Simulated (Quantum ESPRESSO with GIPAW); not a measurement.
**BaF2 (Frankdicksonite): NMR parameters from first principles**

Aim: the magnetic shielding of every site in BaF2 (Frankdicksonite).

**The experiment to be reproduced.** 19F isotropic shift -14.3 ppm, in “NMR parameters in alkali, alkaline earth and rare earth fluorides from first principle calculations” (2011; arXiv:1105.1645). Shifts are on the scales named with the reference lines below.

Program: Quantum ESPRESSO with GIPAW 8.0dev (patched build). Level of theory: DFT, PBE, plane-wave PAW (pslibrary 1.0.0 recipes), scalar-relativistic, GIPAW; a patched development version of the program. Results are calculated unless marked as measured.

**1. Set-up**

Symmetry: Fm-3m, No. 225, cubic system. The conventional cell has a = 6.200 Å, b = 6.200 Å, c = 6.200 Å, α = 90.00°, β = 90.00°, γ = 90.00°. Nearest to Ba lie 8 F at 2.68 Å. Nearest to F lie 4 Ba at 2.68 Å. Farther neighbours and most contacts between anions are not listed.

The cell is an entry of the Crystallography Open Database.

A relaxation of the atoms beforehand (Quantum ESPRESSO with GIPAW) moved none by more than 0.003 Å.

**2. The SCF step**

The shielding is a linear response of the occupied states, which this run provides. It is converged far beyond what an energy needs, since the response uses the wavefunctions themselves. No empty states are asked for: the response is solved without them. The mesh has a spacing of 0.36 Å⁻¹ at most. The PAW files were made with ld1.x from the pslibrary 1.0.0 recipes, with GIPAW reconstruction switched on (the recipe of F slightly mended, as the packaged one fails to give a sound file).

File scf.in:

```
&control
  calculation = 'scf'
  prefix = 'x'
  outdir = './tmp/'
  pseudo_dir = './'
/
&system
  ibrav = 0
  nat = 3
  ntyp = 2
  ecutwfc = 55
  ecutrho = 330
  nbnd = 12
/
&electrons
  conv_thr = 1.0d-10
  mixing_beta = 0.7
  electron_maxstep = 100
/
ATOMIC_SPECIES
  Ba 137.327 Ba.pbe-spn-kjpaw_psl.1.0.0-gipaw.UPF
  F 18.998 F.pbe-n-kjpaw_psl.1.0.0-gipaw.UPF
CELL_PARAMETERS angstrom
  0.00000000 3.10005000 3.10005000
  3.10005000 0.00000000 3.10005000
  3.10005000 3.10005000 0.00000000
ATOMIC_POSITIONS crystal
  Ba 0.00000000 0.00000000 0.00000000
  F 0.75000000 0.75000000 0.75000000
  F 0.25000000 0.25000000 0.25000000
K_POINTS automatic
  5 5 5 0 0 0
```

Launch:

```
$ mpirun -np 4 pw.x -nk 4 -in scf.in > scf.out
```

Output:

```text
[...]
as large as its charge; the limit is 4.5
     Functions over the limit replaced by smooth ones with the moment of the charge, as mend_augmentation asks: 4
     This moves results (see INPUT_PW). Waves and levels in the save fit builds from 8.0dev_s219 on
     using ibrav=0 with symmetry is DISCOURAGED, use correct ibrav instead

     bravais-lattice index     =            0
     lattice parameter (alat)  =       8.2848  a.u.
     unit-cell volume          =     402.0987 (a.u.)^3
     number of atoms/cell      =            3
     number of atomic types    =            2
     number of electrons       =        24.00
     number of Kohn-Sham states=           12
     kinetic-energy cutoff     =      55.0000  Ry
     charge density cutoff     =     330.0000  Ry
     scf convergence threshold =      1.0E-10
     mixing beta               =       0.7000
     number of iterations used =            8  plain     mixing
     Exchange-correlation= SLA-PW-PBX-PBC
                           (   1   4   3   4   0   0   0)
[...]
Ba               10.00   137.32700     Ba( 1.00)
     F                 7.00    18.99800     F ( 1.00)

     48 Sym. Ops., with inversion, found
[...]
number of k points=    10
[...]
Dense  grid:    40821 G-vectors     FFT dimensions: (  48,  48,  48)

     Smooth grid:    22219 G-vectors     FFT dimensions: (  40,  40,  40)

     Check: negative core charge=   -0.000002

     Initial potential from superposition of free atoms

     starting charge      23.9830, renormalised to      24.0000
     Starting wfcs are   13 randomized atomic wfcs

     Self-consistent Calculation

     iteration #  1     ecut=    55.00 Ry     beta= 0.70
     Davidson diagonalization with overlap
     ethr =  1.00E-02,  avg # of iterations =  1.7

     total energy              =    -555.19392883 Ry
     estimated scf accuracy    <       0.48861000 Ry

     iteration #  2     ecut=    55.00 Ry     beta= 0.70
     Davidson diagonalization with overlap
     ethr =  2.04E-03,  avg # of iterations =  3.6

     total energy              =    -555.30620012 Ry
     estimated scf accuracy    <       0.71878070 Ry

     iteration #  3     ecut=    55.00 Ry     beta= 0.70
     Davidson diagonalization with overlap
     ethr =  2.04E-03,  avg # of iterations =  2.0

     total energy              =    -555.43843905 Ry
     estimated scf accuracy    <       0.00443977 Ry

[...]
total energy              =    -555.44373093 Ry
[...]
iteration # 14     ecut=    55.00 Ry     beta= 0.70
     Davidson diagonalization with overlap
     ethr =  6.84E-13,  avg # of iterations =  1.3

     total energy              =    -555.44373093 Ry
     estimated scf accuracy    <          1.3E-10 Ry

     iteration # 15     ecut=    55.00 Ry     beta= 0.70
     Davidson diagonalization with overlap
     ethr =  5.59E-13,  avg # of iterations =  2.0

     End of self-consistent calculation
     [one-electron energies left out]

!    total energy              =    -555.44373093 Ry
     total all-electron energy =    -16671.362149 Ry
     estimated scf accuracy    <          1.1E-11 Ry

     The total energy is the sum of the following terms:
     one-electron contribution =     -56.10863311 Ry
     hartree contribution      =      43.40115354 Ry
     xc contribution           =     -39.67152780 Ry
     ewald contribution        =    -105.76021360 Ry
     one-center paw contrib.   =    -397.30450996 Ry

     convergence has been achieved in  15 iterations
[...]
JOB DONE.
```

It took 7.4 s on 4 MPI ranks of Arm Neoverse V1, shared host; peak memory 0.44 GiB; 29 s of CPU time.

It converged in 15 cycles to an estimated accuracy of 1e-11 Ry, on 10 irreducible k-points.

**3. Shieldings**

A uniform field breaks periodicity, so gipaw.x applies it as a wave of small q and takes the limit. It solves for the first-order states, builds the induced current and gets the field at each nucleus by Biot–Savart; the PAW spheres add what the smooth waves miss near the nuclei. pawproj makes the reconstruction use the PAW data sets' own projectors.

File nmr.in:

```
&inputgipaw
  job = 'nmr'
  prefix = 'x'
  tmp_dir = './tmp/'
  restart_mode = 'from_scratch'
  verbosity = 'low'
  q_gipaw = 0.01
  spline_ps = .true.
  conv_threshold = 1.0d-11
  use_nmr_macroscopic_shape = .false.
  pawproj(1) = .true.
  pawproj(2) = .true.
/
```

Launch:

```
$ mpirun -np 4 gipaw.x -in nmr.in > nmr.out
```

Output:

```text
[banner, memory and clock lines left out]
[a note of our patched build left out]

     Parallelizing q-star over 1 images

     IMPORTANT: XC functional enforced from input :
     Exchange-correlation= PBE
                           (   1   4   3   4   0   0   0)
     Any further DFT definition will be discarded
     Please, verify this is what you really want

     In Ba.pbe-spn-kjpaw_psl.1.0.0-gipaw.UPF the largest augmentation function (projectors 4 and 5, L = 2) is 15.9 times
     as large as its charge; the limit is 4.5
     Functions over the limit replaced by smooth ones with the moment of the charge, as in the saved run: 4

     Check: negative core charge=   -0.000002
[...]
projs nearly linearly dependent: l=0  n1,n2= 1, 2  s=  0.99046270
[...]
alpha_pv=     46.1237 eV

     spline_ps is .false., expect some extrapolation errors

     q-space interpolation up to    66.00 Rydberg

     GIPAW job: nmr
     NMR macroscopic correction: no
[...]
Computing the magnetic susceptibility     isolve=0    ethr=  0.1000E-10
     Starting from scratch
     k-point #    1 of    10      pool #  1    cpu time:       0.8
[...]
End of magnetic susceptibility calculation

     f-sum rule (1st term):
           -24.1541         -0.0000          0.0000
            -0.0000        -24.1541          0.0000
             0.0000          0.0000        -24.1541

     f-sum rule (2nd term):
            -0.4340         -0.0000          0.0000
            -0.0000         -0.4340          0.0000
             0.0000         -0.0000         -0.4340

     f-sum rule (should be   -24.5837):
           -24.5882         -0.0000          0.0000
            -0.0000        -24.5882          0.0000
             0.0000          0.0000        -24.5882

[... susceptibilities left out ...]
     Contributions to the NMR chemical shifts: -------------------------------

     Macroscopic shape contribution in ppm:                    0.00
             0.0000          0.0000          0.0000
             0.0000          0.0000          0.0000
             0.0000          0.0000          0.0000

     Core contribution in ppm:

     Atom  1  Ba  pos: (  0.000000  0.000000  0.000000)  core sigma:        6129.78
     Atom  2  F   pos: (  1.060660  1.060660  1.060660)  core sigma:         306.42
     Atom  3  F   pos: (  0.353553  0.353553  0.353553)  core sigma:         306.42

     Bare contribution in ppm:

     Atom  1  Ba  pos: (  0.000000  0.000000  0.000000)  bare sigma:         105.60
[...]
Atom  2  F   pos: (  1.060660  1.060660  1.060660)  bare sigma:          60.40
[...]
Atom  3  F   pos: (  0.353553  0.353553  0.353553)  bare sigma:          60.40
[...]
Diamagnetic contribution in ppm:

     Atom  1  Ba  pos: (  0.000000  0.000000  0.000000)  dia sigma:         -38.73
[...]
Atom  2  F   pos: (  1.060660  1.060660  1.060660)  dia sigma:          42.96
[...]
Atom  3  F   pos: (  0.353553  0.353553  0.353553)  dia sigma:          42.96
[...]
Paramagnetic contribution in ppm:

     Atom  1  Ba  pos: (  0.000000  0.000000  0.000000)  para sigma:       -3300.76
[...]
Atom  2  F   pos: (  1.060660  1.060660  1.060660)  para sigma:          37.21
[...]
Atom  3  F   pos: (  0.353553  0.353553  0.353553)  para sigma:          37.21
[...]
Paramagnetic US occ-occ contribution in ppm:

     Atom  1  Ba  pos: (  0.000000  0.000000  0.000000)  para_oo sigma:         -13.10
[...]
Atom  2  F   pos: (  1.060660  1.060660  1.060660)  para_oo sigma:           1.41
[...]
Atom  3  F   pos: (  0.353553  0.353553  0.353553)  para_oo sigma:           1.41
[...]
Paramagnetic US L_R Q_R contribution in ppm:

     Atom  1  Ba  pos: (  0.000000  0.000000  0.000000)  para_lq sigma:        2386.29
[...]
Atom  2  F   pos: (  1.060660  1.060660  1.060660)  para_lq sigma:        -310.06
[...]
Atom  3  F   pos: (  0.353553  0.353553  0.353553)  para_lq sigma:        -310.06
[...]
Total NMR chemical shifts in ppm: ---------------------------------------
     (adopting the Simpson convention for anisotropy and asymmetry)-----------

     Atom  1  Ba  pos: (  0.000000  0.000000  0.000000)  Total sigma:        5269.08
          5269.0816          0.0000          0.0000
             0.0000       5269.0816          0.0000
             0.0000          0.0000       5269.0816

     Ba      1    anisotropy:     -0.00    eta:    0.0000
[...]
Atom  2  F   pos: (  1.060660  1.060660  1.060660)  Total sigma:         138.33
           138.3340          0.0000          0.0000
             0.0000        138.3340          0.0000
             0.0000          0.0000        138.3340

     F       2    anisotropy:      0.00    eta:    0.0000
[...]
Atom  3  F   pos: (  0.353553  0.353553  0.353553)  Total sigma:         138.33
[... its tensor is left out ...]
```

It took 36 s on 4 MPI ranks; peak memory 0.33 GiB.

The f-sum rule is met to 0.0045 of 24.6 (0.02 %). Converged shieldings require that this miss be small, but a small miss does not prove them. This build smooths some augmentation functions of the files as it reads them, which, it says, moves results; by how much was not measured here.

From the symmetric part of each tensor, with principal values σ11 ≤ σ22 ≤ σ33: σ_iso is their mean, the span is σ33 − σ11 and the skew 3(σ_iso − σ22)/span. (gipaw.x prints an anisotropy in another convention.)

```
site  atom no.  atoms in cell  σ_iso (ppm)  span (ppm)  skew
  Ba         1              1         5269           0     -
   F         2              2        138.3         0.0     -
```

The macroscopic shape term is switched off. For a spherical sample the valence susceptibility of this run would add about 9 ppm to every site, a rough estimate, since the susceptibility converges slowly and lacks part of the PAW terms. Differences within the crystal don't depend on it, but shieldings of different compounds can't be compared to better than a few ppm without it.

Ba and F sit on cubic site symmetry, where the tensor must be isotropic.

How the isotropic values are made up (ppm). The core part is that of the free atom's core; bare is the current of the smooth valence states; the last two are what the PAW spheres add to the diamagnetic and the paramagnetic current:

```
site    core   bare  reconstruction, dia  reconstruction, para
  Ba  6129.8  105.6                -38.7                -927.6
   F   306.4   60.4                 43.0                -271.4
```

**4. NMR parameters by site**

A shielding is counted from the bare nucleus and a shift from a reference compound, with the opposite sign. A fitted line does better than one reference, as its slope takes up part of the functional's error.

To turn shieldings into shifts, lines fitted to measured solids are used. 19F: δ = (71.5 − σ) / 1.404, zero at CFCl3, fitted to 6 measured values, from CdF2, KF, LiF, MgF2, NaF and ZnF2, with a scatter of 3.3 ppm r.m.s. (this compound left out) (CaF2 fall off this line, as semilocal functionals put their cations' empty d or f shells too low, and are left out), on σ without the shape term. Kinds of site that fitted badly were split off after the misses were seen, so the scatter is that of the points kept.

Covalently bonded atoms count as neighbours within 1.18 times the sum of their radii. Otherwise a cation's neighbours lie within 1.2 times its shortest bond (1.3 for large cations, each anion's radius taken off where they differ), and an anion's are the cations that count it.

```
site  atom no.  atoms in cell  surroundings  bonds (Å)  δ_iso (ppm)
  Ba         1              1          BaF8      2.685            -
   F         2              2  bound to Ba4      2.685        -47.6
```

Simulated spectrum, 19F MAS at 30 kHz, 9.4 T (376.7 MHz), lines broadened by 2 ppm; rigid lattice, with dipolar and J couplings left out: a single narrow line at -47.6 ppm.

**5. What the settings change**

Each row names what was changed: another mesh tests the sampling of the zone; another functional shows how far the paramagnetic term hangs on the exchange-correlation form; another cutoff tests the basis.

Changes of σ_iso (ppm) against the run above (PBE, cutoffs 55 and 330 Ry, mesh 5×5×5, 2.9 min). Times are CPU times of pw.x and gipaw.x together, on 4 MPI ranks of Arm Neoverse V1, shared host; on a shared host they are rough. A run is marked as doubtful where the f-sum miss passes 0.015 electrons, or that much for each three atoms in larger cells (with Tl, Pb, Hg, Bi or Sn a third of that, or a mesh spacing over 0.26 Å⁻¹), or where the susceptibility is unphysically large.

```
                           run  CPU time  f-sum miss     Ba      F
                    mesh 6×6×6   4.3 min      0.0044   +0.1   +0.0
                           LDA   2.8 min      0.0044  -79.9  -24.5
cutoffs 40 and 320 Ry (marked)   2.3 min       0.027   +1.5   +0.6
mesh 3×3×3 (coarse on purpose)      81 s      0.0098   -9.9   -5.7
                      Wu-Cohen   2.8 min      0.0043  -25.9   -5.4
```

The largest move is -79.9 ppm, on Ba, from LDA.

**6. What goes wrong with a poor setting**

For contrast, the same job on a spoilt input.

Edit scf.in of step 2 so:

```diff
@@ -10,4 +10,4 @@
   ntyp = 2
-  ecutwfc = 55
-  ecutrho = 330
+  ecutwfc = 35
+  ecutrho = 70
   nbnd = 12
```

Launch:

```
$ mpirun -np 4 pw.x -nk 4 -in scf.in > scf.out
```

This SCF reached its threshold; then the response:

nmr.in is that of step 3.

Launch:

```
$ mpirun -np 4 gipaw.x -in nmr.in > nmr.out
```

Output:

```text
[banner, memory and clock lines left out]
[a note of our patched build left out]

     Parallelizing q-star over 1 images

     IMPORTANT: XC functional enforced from input :
     Exchange-correlation= PBE
                           (   1   4   3   4   0   0   0)
     Any further DFT definition will be discarded
     Please, verify this is what you really want

     In Ba.pbe-spn-kjpaw_psl.1.0.0-gipaw.UPF the largest augmentation function (projectors 4 and 5, L = 2) is 15.9 times
     as large as its charge; the limit is 4.5
     Functions over the limit replaced by smooth ones with the moment of the charge, as in the saved run: 4

     Check: negative core charge=   -0.000392

     negative rho (up, down):  4.879E-03 0.000E+00
[...]
projs nearly linearly dependent: l=0  n1,n2= 1, 2  s=  0.99046270
[...]
alpha_pv=     46.0610 eV

     spline_ps is .false., expect some extrapolation errors

     q-space interpolation up to    42.00 Rydberg

     GIPAW job: nmr
     NMR macroscopic correction: no
[...]
Atom  2  F   pos: (  1.060660  1.060660  1.060660)  para_oo sigma:          -0.46
[...]
Atom  3  F   pos: (  0.353553  0.353553  0.353553)  para_oo sigma:          -0.46
[...]
Paramagnetic US L_R Q_R contribution in ppm:

     Atom  1  Ba  pos: (  0.000000  0.000000  0.000000)  para_lq sigma:        2386.83
[...]
Atom  2  F   pos: (  1.060660  1.060660  1.060660)  para_lq sigma:        -292.07
[...]
Atom  3  F   pos: (  0.353553  0.353553  0.353553)  para_lq sigma:        -292.07
[...]
Total NMR chemical shifts in ppm: ---------------------------------------
     (adopting the Simpson convention for anisotropy and asymmetry)-----------

     Atom  1  Ba  pos: (  0.000000  0.000000  0.000000)  Total sigma:        5260.93
[...]
Ba      1    anisotropy:      0.00    eta:    0.0000
[...]
Atom  2  F   pos: (  1.060660  1.060660  1.060660)  Total sigma:         134.03
[...]
F       2    anisotropy:      0.00    eta:    0.0000
[...]
Atom  3  F   pos: (  0.353553  0.353553  0.353553)  Total sigma:         134.03
[...]
```

Wall time 14 s (4 MPI ranks); peak memory 0.2 GiB; 57 s of CPU time.

The run ends without an error, but the fault (a lowered wave cutoff with a density cutoff of only 2 times it) moves σ_iso of Ba by -8.1 ppm (both without the shape term); the f-sum rule is missed by 0.079 electrons. Its numbers are not to be used. The smooth density needs four times the wave cutoff, and augmentation charges more.

**7. Against experiment**

```
                 quantity  site  measured  calculated  difference
19F isotropic shift (ppm)     F     -14.3       -47.6       -33.3
```

**8. What came out**

```
19F shift                          : -47.6 ppm
137Ba shielding without shape term : 5269 ppm
```

In words: 19F has one site (bound to Ba4), with isotropic shift -47.6 ppm. Verdict on the shifts: 19F poor, missed by 33.4 ppm at most, 10.2 times the scatter of its line. Going to mesh 6×6×6 changes no isotropic shielding by more than 0.06 ppm, so the main run is converged in that respect. A higher cutoff was not carried through on these files. The cheaper run with mesh 3×3×3 takes about 45 % of the time and is off by 5.7 ppm on F, and by 10 ppm at most. The largest change with the functional is 79.9 ppm in absolute shielding; part of that drops out once each functional has its own reference line. Spin-orbit coupling is missing, which matters for Ba. The scalar-relativistic files are used with non-relativistic response operators, which weighs most on the heavy atoms' own shieldings. The reference line is applied to F outside the kinds of site or the range that it was fitted on, so that the measured shift can be met; the miss may be far above the line's scatter. This build of gipaw.x prints that it is not audited and that its numbers are no references by themselves. It also reports spline_ps as false although the input sets it; why was not traced.

[Banner, clock, file and message-heading lines were taken out of the pw.x and gipaw.x logs.]

[Logs are printed without paths, hosts, clocks, repeated set-up lines and the standing remarks that a program may print on its own settings, such as how far it seeks lower states.]

[Hosts, paths, dates, database ids (printed as entryN), source tags and the programs' standing remarks are cut or masked in the printed files.]

[Where no reference line passes its bar on scatter, no shift is given, so a measured shift of this compound may stand uncompared.]
